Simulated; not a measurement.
**From PBE to G0W0: MgI2 (layers cut from the bulk crystal)**

Aim: the quasiparticle gap of MgI2 (layers cut from the bulk crystal), starting from PBE.

Calculated with an electronic-structure code; PBE, then G0W0 on it, plane waves, PAW.

### 1. Set-up

The cell holds 6 atoms: 4 I and 2 Mg. Its edges and angles: a = 4.140 Å, b = 4.140 Å, c = 47.800 Å, α = 90.0°, β = 90.0°, γ = 120.0°. It derives from MgI2. Regions: layer 1, 3 atoms (2 I and 1 Mg); layer 2, 3 atoms (2 I and 1 Mg). Vacuum lies along c.

The start is a generated structure, not a measured one. At the settings of the band run the largest force is still 0.10 eV/Å. Spin-orbit coupling is left out unless a step names it. The Coulomb interaction is cut off across the vacuum.

### 2. Relaxation

The structure is relaxed first.

This step: DFT, PBE-D3(BJ), plane waves, PAW; PAW set soft_1.

File input.yaml:

```yaml
crystal:
  lattice:
    - [4.14, 0.0, 0.0]
    - [-2.07, 3.5853451717, 0.0]
    - [0.0, 0.0, 47.8]
  atoms:
    - { symbol: I, position: [0.66666667, 0.33333333, 0.3920502096] }
    - { symbol: Mg, position: [0.0, 0.0, 0.4280334731] }
    - { symbol: I, position: [0.33333333, 0.66666667, 0.4640167365] }
    - { symbol: I, position: [0.66666667, 0.33333333, 0.5359832635] }
    - { symbol: Mg, position: [0.0, 0.0, 0.5719665269] }
    - { symbol: I, position: [0.33333333, 0.66666667, 0.6079497904] }
  periodic: [true, true, false]
kpoints:
  mp_grid: { grid: [6, 6, 1] }
hamiltonian:
  xc: pbe
  dispersion: d3bj
  pseudopotentials: { kind: paw, paw: { folder: soft_1 } }
scf:
  occupations: { method: fermi_dirac, width: 0.02 }
relax:
  f_tol: 0.01
  max_steps: 100
  cell: {}
output:
  write_density: true
  write_potential: true
  elf: true
  volumetric_format: npy
```

The run is started by

```
> dft run input.yaml --threads 3 --pin off --max-ram 92160MiB --backend cuda --events-out ev --progress --plain --runs-dir out --devices 1 --max-vram 13GiB
```

Numbers of over 12 decimals in the logs are rounded to 6 here.

What it wrote:

```text
GPUs: using 1 of 1 available (devices: 1).
Engine: dft, x86_64-unknown-linux-gnu
Pseudopotentials: kind: paw
Pseudopotential: I, paw, valence charge 17, recommended cutoff 420 eV (normal), soft_1/I.paw
Pseudopotential: Mg, paw, valence charge 10, recommended cutoff 420 eV (normal), soft_1/Mg.paw
Functional definition: PBE
  parameter kappa = 0.804
  parameter beta = 0.066725
  exchange = pbe_x(kappa = kappa, mu = beta*pi^2/3)
  correlation = pbe_c(beta = beta)
device memory: the entry about to start is reckoned to put 5.0 GiB on a device that reports 48.7 GiB free (of which the cap on the GPU budget leaves the run 13.0 GiB)
GPU FFT provider: cuFFT
GPU libraries: cuBLAS 13.8.2, cuFFT 12.4.0, cuSOLVER 12.3.4
Crystal: 6 atoms, lattice volume = 709.511 Å³
Basis set: ecut = 420 eV, 13659 PW (Γ), exchange–correlation on 60×60×640 points (8 copies of the dense FFT grid, shifted against one another)
Bands: 53, of which v1, the nominal top of the filled ones, is band 44 counted from 1 (43 counted from 0)
Symmetry: 12 space group operations
Space group: P-3m1 (ITA 164), of the structure as read, at distance tolerance 8.9e-5 Å
k-points: 7 of 36
Non-local potential: I, projectors of the file, l = 0: 2, l = 1: 2, l = 2: 2, l = 3: 1
Non-local potential: Mg, projectors of the file, l = 0: 3, l = 1: 2, l = 2: 1
PAW form: soft (Blöchl's): semilocal exchange-correlation on the pseudo side does not see the compensation charge
PAW one-centre angular grid: I, 590 points (default); XC on 64 Gauss nodes
PAW one-centre angular grid: Mg, 110 points (default); XC on 64 Gauss nodes
Initial density: superposition of atomic densities (neutral atoms: chi_scale 0, normalization atom)
Initial wavefunctions: pseudopotential atomic-orbital guess
GPU buffer pool allocated for 288000 grid points (all kernels)
GPU transforms: local potential and band sums: pruned to the plane-wave sphere, on 27×27×320
Functional: x = pbe(κ = 0.804, μ = 0.219515), c = pbe(β = 0.066725)
iter 1 solved again at ethr=1.35e-3 eV; its pass at ethr=3.10e-3 eV (dr2=1.19e0 eV) is discarded
SCF iter   1: F=—  HF=-33907.887020 eV  |F-HF|=—  |Δ(HF+E_count)|=         —  Δρ=8.97e-3  dr2=1.16e0  ethr=1.35e-3  ⟨swp⟩=2.0  Hψ=2997  notcnv=0
preconditioner: auto → Resta (q_TF=auto, 1.927 Å⁻¹)  ε∞=1.6  [insulator: Δε(μ)=3.863 eV  Ē_g=10.104 eV  σ=0.020 eV  W_gap=1.00  n_scr=106 (ndim 8)  ℏωp=7.9 eV  f_vac=0.703  D(μ)=0.00/eV (n_scr^D=0)  ε∞_Penn≈1.6  vacuum switching on, ρ_ref=7.4e-3 e/Å³]
SCF iter   2: F=—  HF=-33907.620587 eV  |F-HF|=—  |Δ(HF+E_count)|=   2.66e-1  Δρ=4.35e-3  dr2=1.74e-1  ethr=1.32e-3  ⟨swp⟩=4.7  Hψ=668  notcnv=0  defer=2
SCF iter   3: F=—  HF=-33907.610262 eV  |F-HF|=—  |Δ(HF+E_count)|=   1.03e-2  Δρ=1.65e-3  dr2=3.92e-2  ethr=1.97e-4  ⟨swp⟩=5.3  Hψ=809  notcnv=0
SCF iter   4: F=—  HF=-33907.605819 eV  |F-HF|=—  |Δ(HF+E_count)|=   4.44e-3  Δρ=5.42e-4  dr2=2.05e-3  ethr=4.46e-5  ⟨swp⟩=5.6  Hψ=775  notcnv=0
SCF iter   5: F=—  HF=-33907.606115 eV  |F-HF|=—  |Δ(HF+E_count)|=   2.95e-4  Δρ=1.28e-4  dr2=1.20e-4  ethr=2.33e-6  ⟨swp⟩=3.0  Hψ=670  notcnv=0  defer=8
SCF iter   6: F=—  HF=-33907.606191 eV  |F-HF|=—  |Δ(HF+E_count)|=   7.60e-5  Δρ=5.34e-5  dr2=1.27e-4  ethr=1.36e-7  ⟨swp⟩=4.1  Hψ=881  notcnv=0  defer=8
SCF iter   7: F=—  HF=-33907.606176 eV  |F-HF|=—  |Δ(HF+E_count)|=   1.44e-5  Δρ=1.39e-5  dr2=1.65e-6  ethr=1.36e-7  ⟨swp⟩=2.6  Hψ=443  notcnv=0  defer=8
SCF iter   8: F=—  HF=-33907.606647 eV  |F-HF|=—  |Δ(HF+E_count)|=   4.71e-4  Δρ=3.47e-6  dr2=9.09e-8  ethr=1.14e-10  ⟨swp⟩=12.6  Hψ=3449  notcnv=0
SCF iter   9: F=-33907.606647 eV  HF=-33907.606647 eV  |F-HF|=2.11e-9  |Δ(HF+E_count)|=   1.23e-7  Δρ=9.89e-7  dr2=9.66e-9  ethr=1.03e-10  ⟨swp⟩=9.6  Hψ=2548  notcnv=0
SCF 1 converged in 9 iterations: F = -33907.606647 eV  dr2 = 9.66e-9
  greatest PAW one-centre occupation: 1.000 electrons in one spin orbital (limit 2), on the Mg atom at site 4 (counted from 0), in its partial waves of l = 0
relax step   1: F+E_penalty+E_count = -33907.60664721 eV  Δ(F+E_penalty+E_count) = +0.000e0 eV  max|allowed force component| = 2.380e-1 eV/Å  Δτ_max = 0.0000 Å  P = -0.852 N/m  Ω = 709.511 Å³  fix = [c, alpha, beta]  reactions: c -0.000 N/m  (9 SCF iters, dr2 threshold 1.00e-7 eV, accepted)
[...]
relax step   2: F+E_penalty+E_count = -33907.60692806 eV  Δ(F+E_penalty+E_count) = -2.809e-4 eV  max|allowed force component| = 2.240e-1 eV/Å  Δτ_max = 0.1358 Å  P = +0.056 N/m  Ω = 713.802 Å³  energy of the carried Pulay correction = -7.698e-5 eV  fix = [c, alpha, beta]  reactions: c +0.000 N/m  (7 SCF iters, dr2 threshold 6.00e-7 eV, accepted)
[...]
relax step   3: F+E_penalty+E_count = -33907.62651224 eV  Δ(F+E_penalty+E_count) = -1.958e-2 eV  max|allowed force component| = 7.647e-3 eV/Å  Δτ_max = 0.1111 Å  P = -0.224 N/m  Ω = 709.328 Å³  energy of the carried Pulay correction = +3.291e-6 eV  fix = [c, alpha, beta]  reactions: c -0.000 N/m  (6 SCF iters, dr2 threshold 6.00e-7 eV, accepted)
[...]
relax step   4: F+E_penalty+E_count = -33907.62686593 eV  Δ(F+E_penalty+E_count) = -3.537e-4 eV  max|allowed force component| = 6.094e-3 eV/Å  Δτ_max = 0.0022 Å  P = -0.130 N/m  Ω = 707.828 Å³  energy of the carried Pulay correction = +3.032e-5 eV  fix = [c, alpha, beta]  reactions: c -0.000 N/m  (4 SCF iters, dr2 threshold 3.03e-8 eV, accepted)
[...]
relax step   5: F+E_penalty+E_count = -33907.62706907 eV  Δ(F+E_penalty+E_count) = -2.031e-4 eV  max|allowed force component| = 8.833e-4 eV/Å  Δτ_max = 0.0038 Å  P = -0.010 N/m  Ω = 705.976 Å³  energy of the carried Pulay correction = +6.378e-5 eV  fix = [c, alpha, beta]  reactions: c -0.000 N/m  (6 SCF iters, dr2 threshold 1.03e-8 eV, accepted)
[...]
relax step   6: F+E_penalty+E_count = -33907.62699932 eV  Δ(F+E_penalty+E_count) = +6.975e-5 eV  max|allowed force component| = 8.969e-4 eV/Å  Δτ_max = 0.0000 Å  P = -0.010 N/m  Ω = 705.976 Å³  fix = [c, alpha, beta]  reactions: c -0.000 N/m  stress off target by 9.84e-3 N/m on what of the cell is left free  SCF on the basis re-selected at this cell (its energy is not comparable with the rows above)  (5 SCF iters)
basis re-selected at this cell: Δ(F+E_penalty+E_count) = +6.975e-5 eV, ΔP = +0.001 N/m vs the last step (what re-selecting the basis moved, of the pressure what is left beyond the Pulay correction that the steps carried, after the strain that the cell walked since its last selection, with what the two solves' SCF thresholds leave and, on support functions, any second-order correction that the steps lacked; it is no m [...]
SCF converged after 5 iterations
Free energy (F): -33907.626999 eV
Harris-Foulkes:  -33907.626999 eV  (|F-HF|=1.67e-10)
Internal energy: -33907.626999 eV  (E = F + TS)
E sigma→0 (E₀):  -33907.626999 eV
Fermi energy:    -4.535660 eV
--- Per-component energies (eV) ---
  E_band       = -3232.892455
  E_kinetic    = 778.887101
  E_local      = -373789.415884  (includes V_loc(G=0)·N_el)
  E_nonlocal   = 853.824234
  E_hartree    = 185423.410510
  E_xc         = -485.385409
  E_vxc        = -513.564322  (∫ρ·V_xc dr)
  E_paw        = -19741.112103  (= ΣΔE_a)
  E_vpaw       = -1409.435018  (= ΣTr[D̂ρ^β])
  E_aug_tail   = -0.010278  (compensation charges beyond the density's cutoff)
  E_ewald      = 173053.814821
  E_disp       = -1.639991  (pairwise vdW)
  E_smearing   = -0.000000  (= −TS)
  E_closure    = 0.000000  (closes the sum)
  Σ components = -33907.626999   (vs F -33907.626999, Δ=0.00e0)
--- Forces (eV/Å), atoms counted from 1 ---
  atom   1  I      0.00000000    -0.00000000    -0.00052536
  atom   2  Mg    -0.00000000     0.00000000    -0.00089686
  atom   3  I     -0.00000000     0.00000000     0.00082619
  atom   4  I      0.00000000    -0.00000000    -0.00082619
  atom   5  Mg     0.00000000    -0.00000000     0.00089686
  atom   6  I     -0.00000000     0.00000000     0.00052536
  max |Σ_I F_I| component: 1.84e-17 eV/Å
--- 2D stress c σ (N/m, compression-positive) ---
       -0.009840       0.000000      -0.000000
        0.000000      -0.009840      -0.000000
       -0.000000      -0.000000      -0.000000
  P = ½ c Tr σ = -0.0098 N/m
--- Band table (eV; the first three rows and the last of 7) ---
  k-point 0: bands = [... 40 lower, -6.3800, -6.3800, -6.3311, -6.3311, -2.3790, -1.8907 (-1.8907°), -1.4175 (-1.4175°), -1.3801 (-1.3801°), ... 5 higher]
  k-point 1: bands = [... 40 lower, -6.8936, -6.6035, -6.4897, -6.4078, -1.6466 (-1.6466°), -1.5079 (-1.5079°), -0.8490 (-0.8490°), -0.7091 (-0.7091°), ... 5 higher]
  k-point 2: bands = [... 40 lower, -7.0556, -6.8275, -6.7610, -6.6460, -2.3516, -2.1666, -1.0377, -0.7254, ... 5 higher]
  k-point 6: bands = [... 40 lower, -7.3536, -7.3536, -6.9958, -6.9958, -2.1847, -1.6992, -0.2661, -0.2661, ... 5 higher]
  ° read free of the cell's end (the report's vacuum.weakly_bound_levels)
--- Relaxed structure (5 steps of the walk, 5 accepted, 1 SCFs on fresh bases) ---
  F+E_penalty+E_count = -33907.62699932 eV   max|allowed force component| = 8.969e-4 eV/Å   (the final SCF, on the basis selected at the relaxed cell)
  cell:  # Å, volume = 705.9761 Å³
    - [4.129674, 0.0, 0]
    - [-2.064837, 3.576402, 0]
    - [0, 0, 47.8]
  atoms:
    - { symbol: I, position: [0.666667, 0.333333, 0.393253] }
    - { symbol: Mg, position: [4.984167190047557e-19, 0, 0.428422] }
    - { symbol: I, position: [0.333333, 0.666667, 0.463508] }
    - { symbol: I, position: [0.666667, 0.333333, 0.536492] }
    - { symbol: Mg, position: [-4.984167190047558e-19, 0, 0.571578] }
    - { symbol: I, position: [0.333333, 0.666667, 0.606747] }
```

Elapsed: 17 s, on 1 × NVIDIA H100 80GB HBM3 (shared by 6 runs) with 3 threads of AMD EPYC 7R13 (Zen 3), shared host; peak memory 1.1 GiB.

The steps of the relaxation:

| step | energy less that of the first step (eV) | largest force component (eV/Å) | volume (Å³) |
| --- | --- | --- | --- |
| 1 | 0.0000 | 0.2380 | 709.51 |
| 2 | -0.0003 | 0.2240 | 713.80 |
| 3 | -0.0199 | 0.0076 | 709.33 |
| 4 | -0.0202 | 0.0061 | 707.83 |
| 5 | -0.0204 | 0.0009 | 705.98 |
| 6* | -0.0204 | 0.0009 | 705.98 |

Relaxation steps marked * repeat the geometry before them on a plane-wave basis chosen anew for their cell, so energy and pressure can jump there.

Forces are held to the 12 operations that the run works with; a distortion that breaks them can't arise in this run.

| cell as run | before | after | change |
| --- | --- | --- | --- |
| a (Å) | 4.140 | 4.130 | -0.2 % |
| b (Å) | 4.140 | 4.130 | -0.2 % |

The atoms that moved most (Å, along periodic axes as changes of fractional coordinates times the final cell, across vacuum about the mean position):

| atom | dx | dy | dz | length |
| --- | --- | --- | --- | --- |
| I6 | 0.000 | 0.000 | -0.058 | 0.058 |
| I1 | 0.000 | 0.000 | 0.058 | 0.058 |
| I3 | 0.000 | 0.000 | -0.024 | 0.024 |
| I4 | 0.000 | 0.000 | 0.024 | 0.024 |
| Mg2 | 0.000 | 0.000 | 0.019 | 0.019 |
| Mg5 | 0.000 | 0.000 | -0.019 | 0.019 |

Final coordinates:

```cif
data_structure
_symmetry_space_group_name_H-M 'P 1'
_symmetry_Int_Tables_number 1
_cell_length_a 4.1297
_cell_length_b 4.1297
_cell_length_c 47.8000
_cell_angle_alpha 90.000
_cell_angle_beta 90.000
_cell_angle_gamma 120.000
_cell_volume 705.98
loop_
_atom_site_label
_atom_site_type_symbol
_atom_site_fract_x
_atom_site_fract_y
_atom_site_fract_z
_atom_site_occupancy
I1 I 0.66667 0.33333 0.39325 1
Mg2 Mg 0.00000 0.00000 0.42842 1
I3 I 0.33333 0.66667 0.46351 1
I4 I 0.66667 0.33333 0.53649 1
Mg5 Mg 0.00000 0.00000 0.57158 1
I6 I 0.33333 0.66667 0.60675 1
```

The program's warnings for this run: band table not solved further.

### 3. The PBE band structure

Levels along a band path and on the mesh show where this functional puts the band edges.

This step: DFT, PBE, plane waves, PAW; PAW set soft_1.

The cell differs from the one that the last finished run ended in (c 47.800 → 43.600 Å).

File input.yaml:

```yaml
crystal:
  lattice:
    - [4.1296737087, 0.0, 0.0]
    - [-2.0648368543, 3.576402341, 0.0]
    - [0.0, 0.0, 43.6]
  atoms:
    - { symbol: I, position: [0.6666666667, 0.3333333333, 0.3829701957] }
    - { symbol: Mg, position: [0.0, 0.0, 0.421527199] }
    - { symbol: I, position: [0.3333333333, 0.6666666667, 0.4599921761] }
    - { symbol: I, position: [0.6666666667, 0.3333333333, 0.5400078239] }
    - { symbol: Mg, position: [0.0, 0.0, 0.578472801] }
    - { symbol: I, position: [0.3333333333, 0.6666666667, 0.6170298043] }
  periodic: [true, true, false]
kpoints:
  mp_grid: { grid: [6, 6, 1] }
  band_path:
    path:
      - [0, 0, 0]
      - [0.5, 0, 0]
      - [0.3333333333333, 0.3333333333333, 0]
      - [0, 0, 0]
    npoints: 10
hamiltonian:
  xc: pbe
  pseudopotentials: { kind: paw, paw: { folder: soft_1 } }
scf:
  occupations: { method: fermi_dirac, width: 0.02 }
  n_extra_bands: 6
output:
  eigenvalues: true
  forces: true
  stress: true
  write_density: true
  write_potential: true
  elf: true
  volumetric_format: npy
```

What it wrote:

```text
[...]
GPUs: using 1 of 1 available (devices: 1).
[...]
GPU FFT provider: cuFFT
GPU libraries: cuBLAS 13.8.2, cuFFT 12.4.0, cuSOLVER 12.3.4
Crystal: 6 atoms, lattice volume = 643.945 Å³
Basis set: ecut = 420 eV, 12409 PW (Γ), exchange–correlation on 60×60×600 points (8 copies of the dense FFT grid, shifted against one another)
Bands: 50, of which v1, the nominal top of the filled ones, is band 44 counted from 1 (43 counted from 0)
Symmetry: 12 space group operations
[...]
k-points: 7 of 36
[...]
GPU buffer pool allocated for 270000 grid points (all kernels)
[...]
SCF iter   9: F=-33905.987010 eV  HF=-33905.987010 eV  |F-HF|=1.96e-9  |Δ(HF+E_count)|=   1.20e-7  Δρ=6.01e-7  dr2=8.92e-9  ethr=1.14e-10  ⟨swp⟩=15.1  Hψ=3532  notcnv=0
SCF 1 converged in 9 iterations: F = -33905.987010 eV  dr2 = 8.92e-9
[...]
NSCF: frozen V_eff on 31 k-points
SCF converged after 9 iterations
Free energy (F): -33905.987010 eV
[...]
Internal energy: -33905.987010 eV  (E = F + TS)
E sigma→0 (E₀):  -33905.987010 eV
Fermi energy:    -4.535614 eV
[...]
--- Forces (eV/Å), atoms counted from 1 ---
  atom   1  I      0.00000000    -0.00000000    -0.09672562
  atom   2  Mg     0.00000000     0.00000000    -0.02757615
  atom   3  I     -0.00000000     0.00000000    -0.00906965
  atom   4  I      0.00000000    -0.00000000     0.00906965
  atom   5  Mg     0.00000000    -0.00000000     0.02757615
  atom   6  I     -0.00000000     0.00000000     0.09672562
  max |Σ_I F_I| component: 1.39e-17 eV/Å
--- 2D stress c σ (N/m, compression-positive) ---
        1.911063      -0.000000       0.000000
       -0.000000       1.911063       0.000000
        0.000000       0.000000       0.000000
  P = ½ c Tr σ = 1.9111 N/m
--- Band table (eV; the first three rows and the last of 7) ---
  k-point 0: bands = [... 40 lower, -6.3799, -6.3799, -6.3310, -6.3310, -2.3790, -1.8906 (-1.8906°), -1.4175 (-1.4175°), -1.3801 (-1.3801°), ... 2 higher]
  k-point 1: bands = [... 40 lower, -6.8935, -6.6034, -6.4897, -6.4078, -1.6466 (-1.6466°), -1.5078 (-1.5078°), -0.8490 (-0.8490°), -0.7090 (-0.7091°), ... 2 higher]
  k-point 2: bands = [... 40 lower, -7.0556, -6.8275, -6.7610, -6.6460, -2.3515, -2.1665, -1.0376, -0.7254, ... 2 higher]
  k-point 6: bands = [... 40 lower, -7.3535, -7.3535, -6.9957, -6.9957, -2.1847, -1.6992, -0.2660, -0.2660, ... 2 higher]
  ° read free of the cell's end (the report's vacuum.weakly_bound_levels)
```

It took 10 s on 1 × NVIDIA H100 80GB HBM3 (shared by 6 runs) with 3 threads; peak memory 1.2 GiB; 19 s of CPU time.

The column dr2 measures how far the density is from self-consistency, as an energy; F and HF (Harris–Foulkes) agree once it is small.

This step gave:

* filled bands: 44
* gap: 3.597 eV
* valence top at: Γ
* conduction bottom at: M
* least direct gap: 3.952 eV
* cell height: 43.60 Å
* thickness between outer atoms: 10.20 Å
* ionisation potential (top face): 6.331 eV
* electron affinity (top face): 2.734 eV

Over mesh and path the gap is 3.597 eV, from k = Γ to k = (0.500, 0.000, 0.000). The least direct gap found is 3.952 eV, at k = Γ.

The electronic bands at the labelled points (eV, zero at the top of the highest nominally filled band):

| point | band 41 | band 42 | band 43 | band 44 | band 45 | band 46 | band 47 | band 48 |
| --- | --- | --- | --- | --- | --- | --- | --- | --- |
| Γ | -0.05 | -0.05 | 0.00 | 0.00 | 3.95 | 4.44 | 4.91 | 4.95 |
| halfway | -0.74 | -0.35 | -0.29 | -0.19 | 4.41 | 4.63 | 5.46 | 5.63 |
| M | -0.81 | -0.75 | -0.56 | -0.44 | 3.60 | 3.66 | 5.21 | 5.33 |
| halfway | -0.97 | -0.89 | -0.70 | -0.60 | 4.11 | 4.22 | 5.89 | 6.10 |
| K | -1.02 | -1.02 | -0.66 | -0.66 | 4.15 | 4.63 | 6.07 | 6.07 |
| halfway | -0.78 | -0.65 | -0.52 | -0.31 | 4.76 | 4.82 | 5.96 | 5.97 |
| Γ | -0.05 | -0.05 | 0.00 | 0.00 | 3.95 | 4.44 | 4.91 | 4.95 |

Electrostatic potential energy in the ca plane at fractional y = 0.000, with atoms of Mg within 0.2 Å of it. With pseudopotentials it is smooth inside the atoms' cores, unlike the true potential.

Ten even steps from '0' (-42 eV) to '9' (0 eV), each cell a mean:
```
99999999999999999999986100178999999999998500
99999999999999999999987522588999999999998752
99999999999999999999998877889999999999999887
99999999999999999998889988998889999999888988
99999999999999999988889999988889999998888999
99999999999999999988788999988788999998888999
99999999999999999998889999998889999999888999
99999999999999999999998888889999999999999888
99999999999999999999998755789999999999998865
99999999999999999999987300378999999999998620
99999999999999999999986000068999999999998500
```
Columns run along c (16.0 Å, from fractional 0.22 to 0.59 of the cell; values clipped at the 3rd and 97th percentile), rows up along a (4.1 Å). Atoms in or near the plane, at fractional coordinates: Mg at (0.42, 0.00), Mg at (0.58, 0.00).

Valence density in the ca plane at fractional y = 0.000, with atoms of Mg within 0.2 Å of it. It is the smooth field of the valence electrons, not physical close to the nuclei.

Ten steps, logarithmic in the rise over the least value, from '0' (0 e/Å³) to '9' (24 e/Å³), each cell a mean:
```
00000000000000000000000588400000000000000168
00000000000000000000000133100000000000000014
00000000000000000000110000001100000000011000
00000000000000000001111000011110000001111100
00000000000000000011111000011111000001111100
00000000000000000011111000011111000001111100
00000000000000000011111000011111000001111100
00000000000000000001111000011110000000111100
00000000000000000000000011000000000000000011
00000000000000000000000366300000000000000147
00000000000000000000001699600000000000000179
```
Columns run along c (16.0 Å, from fractional 0.22 to 0.59 of the cell), rows up along a (4.1 Å). Atoms in or near the plane, at fractional coordinates: Mg at (0.42, 0.00), Mg at (0.58, 0.00).

(Part 1 of 2 ends here.)

[Paths, hosts, dates, memory and timing lines, banners, echoed tables and standing remarks are left out of the program output.]

[Logs are printed without paths, hosts, clocks, repeated set-up lines and the standing remarks that a program may print on its own settings, such as how far it seeks lower states.]

[Runs of the session that timed out or met a known fault of the program may be left out.]

[Cells called generated may have been cut or substituted from an entry of the Crystallography Open Database or the Materials Project.]

[Hosts, paths, dates, database ids (printed as entryN), source tags and the programs' standing remarks are cut or masked in the printed files.]
